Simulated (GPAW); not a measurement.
GaP (P6_3mc), treated twice.

It takes space group P6_3mc (No. 186, hexagonal). Conventional cell: a = 3.842 Å, b = 3.842 Å, c = 6.333 Å, α = 90.00°, β = 90.00°, γ = 120.00°. Nearest to Ga lie 4 P at 2.36 to 2.37 Å. Nearest to P lie 4 Ga at 2.36 to 2.37 Å. Farther neighbours are not listed.

```xyz
4
Lattice="3.8417 0.0000 0.0000 -1.9209 3.3270 0.0000 0.0000 0.0000 6.3329" Properties=species:S:1:pos:R:3 pbc="T T T"
Ga    1.9209    1.1090    3.1668
Ga    0.0000    2.2180    0.0003
P     1.9209    1.1090    5.5346
P     0.0000    2.2180    2.3682
```

The cell and positions are those that the Materials Project relaxed with its own functionals (PBE, PBE+U or r2SCAN), kept fixed. This is not the form that GaP usually takes at ambient conditions.

The first (GPAW, G0W0 on LDA, PAW, 3×3×2 mesh, 241 bands, screening to 120 eV, Godby-Needs plasmon pole) moved the gap on the mesh from 1.24 eV to 2.36 eV.

What gap does the second give (GPAW, one-shot HSE06 on LDA, PAW, 3×3×2 mesh, static)?

2.31 eV, that is −0.05 eV from the first. A hybrid holds a fixed share of exchange, and no screening is computed.

The 3×3×2 mesh is coarse for this cell, which bears on the long-range parts of exchange and screening.

Wall times in the study that this comes from, which may hold more runs than are used here (GPAW, GaP, 4 atoms, cutoff 450 eV), all on 4 MPI ranks of Arm Neoverse V2, shared host:

| run | level | k-mesh | bands | screening cutoff | frequencies | wall time |
| --- | --- | --- | --- | --- | --- | --- |
| SCF | LDA | 6×6×4 | – | – | – | 3.7 s |
| states at fixed density | LDA | 3×3×2 | 529 | – | – | 13 s |
| G0W0 | LDA | 3×3×2 | 241 | 120 eV | plasmon pole | 17 s |
| hybrid levels | HSE06 on LDA | 3×3×2 | – | – | – | 2.2 s |

Each time is that of one step. Some steps read the files of earlier runs, which need not all be listed here.

[Paths, hosts, dates, memory and timing lines, banners, echoed tables and standing remarks are left out of the program output.]

[Logs are printed without paths, hosts, clocks, repeated set-up lines and the standing remarks that a program may print on its own settings, such as how far it seeks lower states.]

[Runs of the session that timed out or met a known fault of the program may be left out.]

[Hosts, paths, dates, database ids (printed as entryN), source tags and the programs' standing remarks are cut or masked in the printed files.]
